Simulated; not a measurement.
# Angle-resolved view of monolayer GeS, strain +2 %

How far below the vacuum do the levels of monolayer GeS, strain +2 % lie, and where along the normal do they sit?

Method: DFT, PBEsol, plane-wave PAW, scalar-relativistic; PAW set soft_1.

Most raw output is cut from this account.

## (1) The starting structure

Symmetry: Pnma, No. 62, orthorhombic system. The conventional cell has a = 10.481 Å, b = 3.646 Å, c = 4.299 Å, α = 90.00°, β = 90.00°, γ = 90.00°. Nearest to Ge lie 3 S at 2.44 to 2.45 Å. S has 3 Ge at 2.44 to 2.45 Å nearest. Farther neighbours and most contacts between anions are not listed.

## (2) The crystal that the slab is cut from

The crystal itself, as given and without relaxation, is the reference for what the surface changes.

The input, input.yaml:

```yaml
crystal:
  lattice:
    - [10.481, 0.0, 0.0]
    - [0.0, 3.646, 0.0]
    - [0.0, 0.0, 4.299]
  atoms:
    - { symbol: Ge, position: [0.8779, 0.75, 0.8723] }
    - { symbol: Ge, position: [0.6221, 0.25, 0.3723] }
    - { symbol: Ge, position: [0.3779, 0.75, 0.6277] }
    - { symbol: Ge, position: [0.1221, 0.25, 0.1277] }
    - { symbol: S, position: [0.1505, 0.75, 0.4977] }
    - { symbol: S, position: [0.3495, 0.25, 0.9977] }
    - { symbol: S, position: [0.6505, 0.75, 0.0023] }
    - { symbol: S, position: [0.8495, 0.25, 0.5023] }
kpoints:
  mp_grid: { grid: [4, 8, 6] }
scf:
  occupations: { method: fermi_dirac, width: 0.02 }
  n_extra_bands: 12
hamiltonian:
  xc: pbesol
  pseudopotentials: { kind: paw, paw: { folder: soft_1 }, xc_functional: pbe }
output:
  forces: true
  stress: true
  dos:
    projected: true
    de: 0.05
    e_range: [-30, 12]
    nscf_kmesh: { grid: [4, 12, 10] }
```

Run with:

```sh
dft run input.yaml --threads 4 --pin off --max-ram 11264MiB --backend cpu --events-out ev --progress --plain --runs-dir out
```

It took 42 s on 4 threads of Intel Xeon at 2.50GHz (Skylake/Cascade Lake), shared host; peak memory 0.83 GiB.

Numbers from this step:

```
free energy                                    : -20556.0038 eV
Fermi energy                                   : 7.979 eV
symmetry operations                            : 8
pressure                                       : -0.9689 GPa
gap on the k-mesh                              : 1.053 eV
zero of energy                                 : valence-band maximum
share of occupied states in no projected shell : 0.0041 of the occupied states in the window
```

The spectra weight each projected shell by its atomic cross section (Dirac–Hartree–Slater) and angular factor, for linear light with the analyser at 10° from the polarisation. Broadening, on top of any smearing of the DOS itself: a Gaussian of 0.15 eV and a Lorentzian of 0.2 eV plus 0.03 times the binding energy (full widths), Fermi edge at 20 K. Curves are cut 10 eV under the photon energy, above any shell that the free atom's threshold puts out of reach, or at the lower edge of the window: 11.2 eV at 21.2 eV, 25.9 eV at 40.8 eV, 25.9 eV at 1486.7 eV, 25.9 eV at 2150 eV and 25.9 eV at 5950 eV. Dipole terms alone, which is rough above 3 keV; no background, satellites or final-state effects.

Share of each shell in the spectrum's area (%), by photon energy:

| shell | 21.2 eV | 40.8 eV | 1486.7 eV | 2150 eV | 5950 eV |
| --- | --- | --- | --- | --- | --- |
| Ge 4s | 0.0 | 7.6 | 7.7 | 12.8 | 37.7 |
| Ge 4p | 20.9 | 4.8 | 3.6 | 4.8 | 6.1 |
| Ge 3d | 0.0 | 56.0 | 74.4 | 63.8 | 25.7 |
| S 3s | 0.0 | 19.4 | 9.7 | 14.1 | 27.8 |
| S 3p | 79.1 | 12.1 | 4.6 | 4.5 | 2.7 |

## (3) Relaxing the atoms

System of this step: GeS. The cell holds 4 atoms: 2 Ge and 2 S. Its edges and angles: a = 3.719 Å, b = 4.385 Å, c = 17.681 Å, α = 90.0°, β = 90.0°, γ = 90.0°. It derives from GeS. How the cell was made: sheets cut from a layered crystal; 1 sheet; biaxial strain (%): 2. Regions: L1, 2 atoms (1 S and 1 Ge); L2, 2 atoms (1 Ge and 1 S). Vacuum lies along c.

The cut or typed positions aren't at rest, and spectra shift with geometry, so the relaxation comes first. A dispersion term is on.

The input, input.yaml:

```yaml
crystal:
  lattice:
    - [3.71892, 0.0, 0.0]
    - [0.0, 4.38498, 0.0]
    - [0.0, 0.0, 17.6810398]
  atoms:
    - { symbol: Ge, position: [0.75, 0.6277, 0.575816802] }
    - { symbol: S, position: [0.25, 0.9977, 0.558981797] }
    - { symbol: S, position: [0.75, 0.4977, 0.441018203] }
    - { symbol: Ge, position: [0.25, 0.1277, 0.424183198] }
kpoints:
  mp_grid: { grid: [6, 6, 1] }
scf:
  occupations: { method: fermi_dirac, width: 0.02 }
  n_extra_bands: 8
hamiltonian:
  xc: pbesol
  pseudopotentials: { kind: paw, paw: { folder: soft_1 }, xc_functional: pbe }
  dispersion: d3bj
output:
  forces: true
  write_potential: true
  volumetric_format: []
relax:
  f_tol: 0.03
  max_steps: 45
```

Elapsed: 26 s, on 4 threads; peak memory 0.58 GiB; 61 s of CPU time.

Relaxation path:

| step | energy less that of the first step (eV) | largest force component (eV/Å) |
| --- | --- | --- |
| 1 | 0.0000 | 0.5239 |
| 2 | -0.0412 | 0.0916 |
| 3 | -0.0440 | 0.0433 |
| 4 | -0.0446 | 0.0061 |

The run keeps the 4 symmetry operations that it works with, so distortions that break them were not tested.

The atoms that moved most (Å):

| atom | dx | dy | dz | length |
| --- | --- | --- | --- | --- |
| Ge1 | 0.000 | -0.004 | -0.098 | 0.098 |
| Ge4 | 0.000 | -0.004 | 0.098 | 0.098 |
| S2 | 0.000 | 0.004 | 0.026 | 0.027 |
| S3 | 0.000 | 0.004 | -0.026 | 0.027 |

Final coordinates:

```xyz
4
Lattice="3.7189 0.0000 0.0000 0.0000 4.3850 0.0000 0.0000 0.0000 17.6810" Properties=species:S:1:pos:R:3
Ge    2.7892    2.7480   10.0835
S     0.9297    4.3793    9.9096
S     2.7892    2.1869    7.7714
Ge    0.9297    0.5555    7.5976
```

This step gave:

| Quantity | Value |
| --- | --- |
| free energy | -10278.2743 eV |
| Fermi energy | -0.7588 eV |
| symmetry operations | 4 |
| gap on the k-mesh | 1.807 eV |
| ionisation potential, upper face | 5.176 eV |
| upper vacuum level less the lowest empty level (Kohn–Sham affinity) | 3.369 eV |
| ionisation potential, lower face | 5.176 eV |

The relaxation ends 11 meV an atom lower, with a largest force component of 0.0061 eV/Å.

## (4) Layer-resolved bands, DOS and potential

The main run: bands along the zone's path, the projected DOS and the planar potential.

The input, input.yaml:

```yaml
crystal:
  lattice:
    - [3.71892, 0.0, 0.0]
    - [0.0, 4.38498, 0.0]
    - [0.0, 0.0, 17.6810398]
  atoms:
    - { symbol: Ge, position: [0.75, 0.626684091, 0.570298479] }
    - { symbol: S, position: [0.25, 0.998715909, 0.560466664] }
    - { symbol: S, position: [0.75, 0.498715909, 0.439533336] }
    - { symbol: Ge, position: [0.25, 0.126684091, 0.429701521] }
kpoints:
  mp_grid: { grid: [8, 6, 1] }
scf:
  occupations: { method: fermi_dirac, width: 0.02 }
  n_extra_bands: 8
hamiltonian:
  xc: pbesol
  pseudopotentials: { kind: paw, paw: { folder: soft_1 }, xc_functional: pbe }
output:
  forces: true
  write_potential: true
  volumetric_format: []
  dos:
    projected: true
    de: 0.05
    e_range: [-30, 12]
    method: { smearing: { sigma: 0.12, scheme: gaussian } }
  eigenstates:
    kpoints:
      - [0.5, 0.0, 0.0]
      - [0.45833333, 0.0, 0.0]
      - [0.41666667, 0.0, 0.0]
      - [0.375, 0.0, 0.0]
      - [0.33333333, 0.0, 0.0]
      - [0.29166667, 0.0, 0.0]
      # [... 40 more points ...]
      - [0.5, 0.08333333, 0.0]
      - [0.5, 0.04166667, 0.0]
    e_range: [-8.0, 6.0]
    unfold:
      supercell_matrix: [[1, 0, 0], [0, 1, 0], [0, 0, 1]]
      layers:
        axis: 3
        edges: [0.20347, 0.432159, 0.466065, 0.533935, 0.56784, 0.796529]
```

Run time: 28 s. Hardware: 4 threads; peak memory 0.69 GiB; 76 s of CPU time.

Numbers from this step:

```
free energy                                                         : -10277.6277 eV
Fermi energy                                                        : -0.7953 eV
gap on the k-mesh                                                   : 1.734 eV
share of occupied states in no projected shell                      : 0.0043 of the occupied states in the window
ionisation potential, upper face                                    : 5.156 eV
upper vacuum level less the lowest empty level (Kohn–Sham affinity) : 3.442 eV
ionisation potential, lower face                                    : 5.156 eV
gap on the path                                                     : 1.714 eV
```

A(k,E), total over k along the path and E. Zero: valence-band maximum.

Values in eV⁻¹, 12 rows by 16 columns, each cell a mean:
```
1.7 1.4 2.0 1.7 1.0 1.1 1.3 3.2 3.3 2.0 2.1 2.4 2.0 1.6 3.1 2.2
2.0 2.1 1.5 1.0 1.4 2.7 2.0 1.0 1.0 1.6 0.1 0.1 0.1 1.4 0.7 1.7
1.7 1.0 0.8 1.0 1.0 0.6 0.9 1.2 1.2 0.1 0.0 0.0 0.0 0.0 1.4 2.0
0.1 0.1 0.0 0.1 0.1 0.0 0.1 0.1 0.1 0.0 0.0 0.0 0.0 0.0 0.0 0.1
0.1 0.2 0.9 1.0 1.0 0.8 1.0 1.2 1.7 0.8 0.0 0.0 0.0 0.0 0.1 0.1
2.0 1.8 1.2 0.8 0.7 1.3 1.1 1.0 0.4 1.4 1.9 1.7 1.7 2.0 2.0 1.9
1.8 1.1 1.1 1.3 1.7 1.1 1.5 2.3 1.6 0.5 0.2 0.1 0.1 0.1 0.2 1.7
1.6 1.1 1.0 1.0 1.3 2.0 2.2 1.9 2.7 1.8 2.1 0.4 0.2 1.9 2.2 1.7
1.0 1.9 2.0 2.0 2.0 1.3 0.6 0.1 0.1 1.8 0.3 1.9 2.2 1.7 2.0 1.1
0.0 0.0 0.1 1.0 0.7 0.1 0.0 0.0 0.0 0.1 1.7 1.8 1.9 0.7 0.1 0.0
0.0 0.1 0.9 0.3 0.5 0.9 0.0 0.0 0.0 0.0 0.0 0.0 0.0 0.0 0.0 0.0
0.0 0.7 0.2 0.0 0.0 0.2 0.9 0.1 0.0 0.0 0.0 0.0 0.0 0.0 0.0 0.0
```
Columns: k along the path (Å⁻¹) from 0 to 3.12 (not evenly spaced); rows upwards: E (eV) from -6.84 to 4.11.

A(k,E), top over k along the path and E. Zero: valence-band maximum.

Values in eV⁻¹, 12 rows by 16 columns, each cell a mean:
```
0.49 0.39 0.44 0.38 0.23 0.24 0.32 0.86 0.95 0.59 0.57 0.70 0.57 0.43 0.87 0.63
0.50 0.57 0.39 0.22 0.30 0.64 0.56 0.27 0.27 0.38 0.03 0.02 0.02 0.33 0.17 0.44
0.46 0.24 0.23 0.33 0.33 0.18 0.23 0.33 0.34 0.02 0.01 0.01 0.01 0.01 0.32 0.51
0.02 0.02 0.01 0.02 0.02 0.01 0.02 0.02 0.01 0.01 0.01 0.01 0.01 0.01 0.01 0.02
0.02 0.08 0.30 0.34 0.34 0.27 0.24 0.25 0.38 0.19 0.01 0.01 0.01 0.01 0.02 0.02
0.57 0.53 0.32 0.22 0.18 0.35 0.33 0.24 0.08 0.38 0.58 0.56 0.56 0.66 0.60 0.53
0.39 0.24 0.27 0.30 0.39 0.24 0.32 0.50 0.37 0.14 0.05 0.04 0.04 0.04 0.06 0.39
0.34 0.21 0.19 0.18 0.22 0.37 0.46 0.52 0.67 0.49 0.54 0.11 0.04 0.47 0.55 0.37
0.20 0.42 0.46 0.47 0.49 0.38 0.19 0.01 0.02 0.36 0.07 0.46 0.54 0.36 0.40 0.22
0.01 0.01 0.03 0.29 0.21 0.02 0.01 0.00 0.00 0.03 0.35 0.39 0.39 0.14 0.01 0.01
0.00 0.01 0.24 0.10 0.13 0.26 0.01 0.00 0.00 0.00 0.01 0.01 0.01 0.01 0.00 0.00
0.00 0.20 0.06 0.00 0.00 0.05 0.23 0.01 0.00 0.00 0.00 0.00 0.00 0.00 0.00 0.00
```
Columns: k along the path (Å⁻¹) from 0 to 3.12 (not evenly spaced); rows upwards: E (eV) from -6.84 to 4.11.

A(k,E), middle over k along the path and E. Zero: valence-band maximum.

Ten even steps from '0' (0.00 eV⁻¹) to '9' (1.05 eV⁻¹), each cell a mean:
```
311044300331025653226764125743
031324322102453300541113720130
425212334663310005200000063014
120252011144112451000000004200
422201121001221000000000000554
000000000000000000000000000000
000000000000000000000000000000
000000000000000000000000000000
000023323311233441000000000000
145410000033124314300000000221
420011101100110000144454554224
000001132222220000000000000000
862210000001489864200000000178
014310000157556773672000027720
973134556743410043006301641289
016874333442000005300354117720
000013433100000000452457872000
000000020000000000024311000000
000002212100000000000000000000
000010000120000000000000000000
000200000001000000000000000000
001000000000200000000000000000
```
Columns: k along the path (Å⁻¹) from 0 to 3.12 (not evenly spaced); rows upwards: E (eV) from -6.84 to 4.11.

Peaks of A(k,E) at the labelled points: for each region the eleven nearest the zero at most, each over 6 % of that point's highest, and the highest may be left out; weight and spread sum the levels within three half widths or 0.3 eV, so near peaks share levels. Peaks of the spectral function, the first 40 of 75 rows:

| point | weight on | E (eV) | A (1/eV) | weight near the peak | rms spread of levels (eV) |
| --- | --- | --- | --- | --- | --- |
| X | total | -3.16 | 12.33 | 2 | 0 |
| X | total | -2.18 | 12.33 | 2 | 0 |
| X | total | -0.9 | 12.42 | 2 | 0 |
| X | total | 2 | 12.35 | 2 | 0 |
| X | total | 2.84 | 12.8 | 2 | 0 |
| X | total | 4.06 | 12.64 | 2 | 0 |
| X | top | -3.16 | 2.547 | 0.413 | 0 |
| X | top | -2.18 | 2.728 | 0.442 | 0 |
| X | top | -0.9 | 3.526 | 0.568 | 0 |
| X | top | 2 | 3.318 | 0.537 | 0 |
| X | top | 2.84 | 3.245 | 0.507 | 0 |
| X | top | 4.06 | 3.848 | 0.609 | 0 |
| X | middle | -3.16 | 3.523 | 0.572 | 0 |
| X | middle | -2.18 | 2.954 | 0.479 | 0 |
| X | middle | -0.9 | 2.391 | 0.385 | 0 |
| X | middle | 2 | 1.771 | 0.287 | 0 |
| X | middle | 2.84 | 1.929 | 0.302 | 0 |
| X | middle | 4.06 | 1.74 | 0.275 | 0 |
| Γ | total | -4.06 | 6.253 | 1 | 0 |
| Γ | total | -3.44 | 6.522 | 1 | 0 |
| Γ | total | -3.04 | 6.325 | 1 | 0 |
| Γ | total | -1.56 | 7.098 | 2 | 0.067 |
| Γ | total | -1.42 | 7.136 | 2 | 0.067 |
| Γ | total | 0 | 6.352 | 1 | 0 |
| Γ | total | 2.02 | 6.241 | 1 | 0 |
| Γ | total | 2.72 | 6.431 | 1 | 0 |
| Γ | total | 3.44 | 6.427 | 1 | 0 |
| Γ | top | -4.06 | 1.926 | 0.309 | 0 |
| Γ | top | -3.44 | 1.225 | 0.187 | 0 |
| Γ | top | -3.04 | 1.097 | 0.173 | 0 |
| Γ | top | -1.56 | 1.639 | 0.495 | 0.067 |
| Γ | top | -1.42 | 1.886 | 0.495 | 0.067 |
| Γ | top | 0 | 2.157 | 0.34 | 0 |
| Γ | top | 2.02 | 2.038 | 0.328 | 0 |
| Γ | top | 2.72 | 1.252 | 0.194 | 0 |
| Γ | top | 3.44 | 1.565 | 0.244 | 0 |
| Γ | middle | -4.06 | 1.409 | 0.225 | 0 |
| Γ | middle | -3.44 | 1.706 | 0.263 | 0 |
| Γ | middle | -3.04 | 1.449 | 0.229 | 0 |
| Γ | middle | -1.56 | 0.761 | 0.206 | 0.067 |

The DOS has structure finer than the step of the table below, so its rows give means over 1 eV, whole bins alone (the curve runs from -26.0 to 5.34 eV). Peaks (eV: height): total -24.1: 82.4; S 3p -3.6: 3.24, -3.1: 2.49, -2.5: 3.73, -0.4: 2.42; Ge 4p 2.7: 3.29, 3.3: 2.71, 3.7: 2.79, 4.0: 2.94; Ge 4s -13.5: 0.368, -7.8: 3.05, -0.9: 0.824; S 3s -13.5: 1.09, -13.0: 1.41, -12.2: 3.48, 2.6: 0.424.

The DOS by E, zero at the valence-band maximum; means over each step; values in states/eV/cell:

| E (eV) | total | S 3p | Ge 4p | Ge 4s | S 3s | Ge 3d |
| --- | --- | --- | --- | --- | --- | --- |
| -25 | 9.9e-5 | 0 | 0 | 0 | 0 | 9.9e-5 |
| -24 | 20.0 | 0.0150 | 0.00136 | 9.8e-5 | 0.00687 | 20.0 |
| -23 | 0 | 0 | 0 | 0 | 0 | 0 |
| -22 | 0 | 0 | 0 | 0 | 0 | 0 |
| -21 | 0 | 0 | 0 | 0 | 0 | 0 |
| -20 | 0 | 0 | 0 | 0 | 0 | 0 |
| -19 | 0 | 0 | 0 | 0 | 0 | 0 |
| -18 | 0 | 0 | 0 | 0 | 0 | 0 |
| -17 | 0 | 0 | 0 | 0 | 0 | 0 |
| -16 | 0 | 0 | 0 | 0 | 0 | 0 |
| -15 | 0 | 0 | 0 | 0 | 0 | 0 |
| -14 | 0.534 | 0.0128 | 0.0728 | 0.131 | 0.316 | 2.0e-4 |
| -13 | 1.56 | 0.0372 | 0.270 | 0.218 | 1.03 | 0.00219 |
| -12 | 1.91 | 0.0164 | 0.283 | 0.0982 | 1.50 | 0.00481 |
| -11 | 0 | 0 | 0 | 0 | 0 | 0 |
| -10 | 0 | 0 | 0 | 0 | 0 | 0 |
| -9 | 0 | 5.4e-6 | 0 | 1.1e-5 | 0 | 0 |
| -8 | 2.10 | 0.608 | 0.0651 | 1.31 | 0.106 | 7.5e-4 |
| -7 | 1.27 | 0.369 | 0.0556 | 0.660 | 0.176 | 7.3e-4 |
| -6 | 0.493 | 0.138 | 0.0198 | 0.223 | 0.110 | 2.7e-4 |
| -5 | 0.386 | 0.178 | 0.0916 | 0.0702 | 0.0433 | 2.4e-4 |
| -4 | 2.42 | 1.47 | 0.752 | 0.132 | 0.0373 | 0.00259 |
| -3 | 2.71 | 1.81 | 0.737 | 0.0885 | 0.0450 | 0.00317 |
| -2 | 2.62 | 2.03 | 0.479 | 0.0457 | 0.0367 | 0.00337 |
| -1 | 2.75 | 1.42 | 0.751 | 0.504 | 0.0226 | 0.00103 |
| 0 | 1.26 | 0.717 | 0.281 | 0.222 | 0.0153 | 7.3e-4 |
| 1 | 0.00119 | 1.5e-4 | 8.2e-4 | 5.4e-6 | 1.4e-4 | 0 |
| 2 | 1.32 | 0.181 | 0.901 | 0.0321 | 0.125 | 3.4e-4 |
| 3 | 3.48 | 0.661 | 2.20 | 0.0902 | 0.208 | 9.0e-4 |
| 4 | 3.53 | 0.838 | 2.20 | 0.0560 | 0.0976 | 9.1e-4 |

Simulated valence spectra by photon energy, shown to 13 eV, since a deeper line would dwarf them at some energies; the 100 % can be that line's tail at the edge; this run's widths, added to any smearing of the DOS itself: Gaussian 0.2 eV, Lorentzian 0.1 eV. Table of intensity by binding energy, zero at the valence-band maximum; values in % of the maximum within 13 eV:

| binding energy (eV) | 21.2 eV | 150 eV | 1486.7 eV | 8047.8 eV |
| --- | --- | --- | --- | --- |
| -1.0 | 0.753 | 0.879 | 0.394 | 0.298 |
| -0.5 | 1.64 | 1.81 | 0.828 | 0.659 |
| 0.0 | 17.7 | 19.1 | 8.47 | 7.08 |
| 0.5 | 62.9 | 63.7 | 33.4 | 28.9 |
| 1.0 | 66.6 | 66.1 | 35.6 | 31.2 |
| 1.5 | 28.6 | 28.3 | 11.0 | 6.90 |
| 2.0 | 70.9 | 71.2 | 20.4 | 6.50 |
| 2.5 | 87.4 | 85.4 | 28.5 | 11.9 |
| 3.0 | 70.7 | 66.5 | 24.8 | 11.4 |
| 3.5 | 94.2 | 87.2 | 32.8 | 14.9 |
| 4.0 | 45.5 | 41.8 | 17.6 | 9.69 |
| 4.5 | 30.4 | 27.6 | 12.1 | 6.57 |
| 5.0 | 4.29 | 7.35 | 5.37 | 5.72 |
| 5.5 | 4.23 | 9.01 | 7.45 | 8.73 |
| 6.0 | 4.65 | 11.7 | 10.2 | 12.5 |
| 6.5 | 5.24 | 11.9 | 10.4 | 13.0 |
| 7.0 | 10.8 | 25.4 | 22.8 | 29.7 |
| 7.5 | 23.9 | 52.4 | 49.3 | 68.3 |
| 8.0 | 20.0 | 44.0 | 42.1 | 61.0 |
| 8.5 | 1.21 | 2.83 | 2.45 | 3.34 |
| 9.0 | 0.408 | 1.17 | 0.863 | 1.03 |
| 9.5 | 0.246 | 0.909 | 0.608 | 0.637 |
| 10.0 | 0.175 | 0.875 | 0.572 | 0.540 |
| 10.5 | 0.135 | 0.984 | 0.675 | 0.597 |
| 11.0 | 0.110 | 1.35 | 1.03 | 0.891 |
| 11.5 | - | 2.92 | 2.59 | 2.25 |
| 12.0 | - | 53.4 | 53.1 | 46.2 |
| 12.5 | - | 72.0 | 72.6 | 65.2 |

Maxima picked by a test of local sharpness, so broad peaks and shoulders can be missing; peaks within 0.45 eV of a curve's cut are left out. Valence peaks, by row, the first 40 of 52 rows:

| photon energy (eV) | binding energy (eV) | height (% of the maximum within 13 eV) | main shell | its share (%) |
| --- | --- | --- | --- | --- |
| 21.2 | 7.786 | 33.04 | S 3p | 92.84 |
| 21.2 | 6.736 | 11.29 | S 3p | 89.06 |
| 21.2 | 6.186 | 5.21 | S 3p | 92.84 |
| 21.2 | 5.686 | 6.685 | S 3p | 86.17 |
| 21.2 | 4.086 | 50.93 | S 3p | 72.85 |
| 21.2 | 3.536 | 98 | S 3p | 76.15 |
| 21.2 | 3.086 | 76.1 | S 3p | 77.22 |
| 21.2 | 2.386 | 100 | S 3p | 82.82 |
| 21.2 | 0.8859 | 70.11 | S 3p | 73 |
| 21.2 | 0.3859 | 65.8 | S 3p | 76.14 |
| 150 | 24.04 | 9526 | Ge 3d | 99.98 |
| 150 | 13.44 | 33.59 | S 3s | 79.74 |
| 150 | 12.94 | 44.59 | S 3s | 83.89 |
| 150 | 12.24 | 100 | S 3s | 91.69 |
| 150 | 7.786 | 72.97 | S 3p | 45.11 |
| 150 | 6.786 | 26.09 | S 3p | 41.54 |
| 150 | 6.186 | 13.43 | S 3p | 38.65 |
| 150 | 5.686 | 15.27 | S 3p | 40.49 |
| 150 | 4.086 | 46.56 | S 3p | 85.5 |
| 150 | 3.536 | 90.76 | S 3p | 88.23 |
| 150 | 3.086 | 71.6 | S 3p | 88.07 |
| 150 | 2.386 | 97.64 | S 3p | 91.01 |
| 150 | 0.8859 | 70.07 | S 3p | 78.36 |
| 150 | 0.3859 | 67.24 | S 3p | 79.95 |
| 1487 | 24.04 | 2222 | Ge 3d | 99.96 |
| 1487 | 13.44 | 35.35 | S 3s | 73.8 |
| 1487 | 12.94 | 45.93 | S 3s | 79.29 |
| 1487 | 12.24 | 100 | S 3s | 89.28 |
| 1487 | 7.786 | 69.92 | Ge 4s | 79.4 |
| 1487 | 6.786 | 23.12 | Ge 4s | 60.19 |
| 1487 | 6.186 | 11.84 | Ge 4s | 55.96 |
| 1487 | 5.686 | 13.09 | Ge 4s | 51.45 |
| 1487 | 4.136 | 19.67 | S 3p | 40.9 |
| 1487 | 3.586 | 34.87 | S 3p | 45.96 |
| 1487 | 3.086 | 26.92 | S 3p | 47.39 |
| 1487 | 2.436 | 32.02 | S 3p | 55.53 |
| 1487 | 0.8859 | 38.16 | Ge 4s | 42.05 |
| 1487 | 0.4359 | 34.58 | Ge 4s | 40.34 |
| 8048 | 24.04 | 154.3 | Ge 3d | 99.65 |
| 8048 | 13.44 | 34.75 | S 3s | 65.59 |

From the valence-band maximum. Table of planar mean, electrostatic potential by z:

z (Å), planar mean, electrostatic potential (eV) and a bar from the least value:
```
        0       5.16 ##############################
        1       5.16 ##############################
        2       5.16 ##############################
        3       5.16 ##############################
        4       5.16 ##############################
        5       5.14 ##############################
        6       4.78 #############################
        7      -1.48 ###############
        8      -7.21 ##
        9       1.36 #####################
       10      -8.05 
       11       2.27 #######################
       12       5.01 ##############################
       13       5.15 ##############################
       14       5.16 ##############################
       15       5.16 ##############################
       16       5.16 ##############################
       17       5.16 ##############################
```

(Continued in part 2 of 2.)

[Logs are printed without paths, hosts, clocks, repeated set-up lines and the standing remarks that a program may print on its own settings, such as how far it seeks lower states.]

[Hosts, paths, dates, database ids (printed as entryN), source tags and the programs' standing remarks are cut or masked in the printed files.]

[Maps of the electrostatic potential energy from the program leave out the sawtooth potential of an applied field or a dipole correction, so their vacuum need not be flat; work functions include it.]
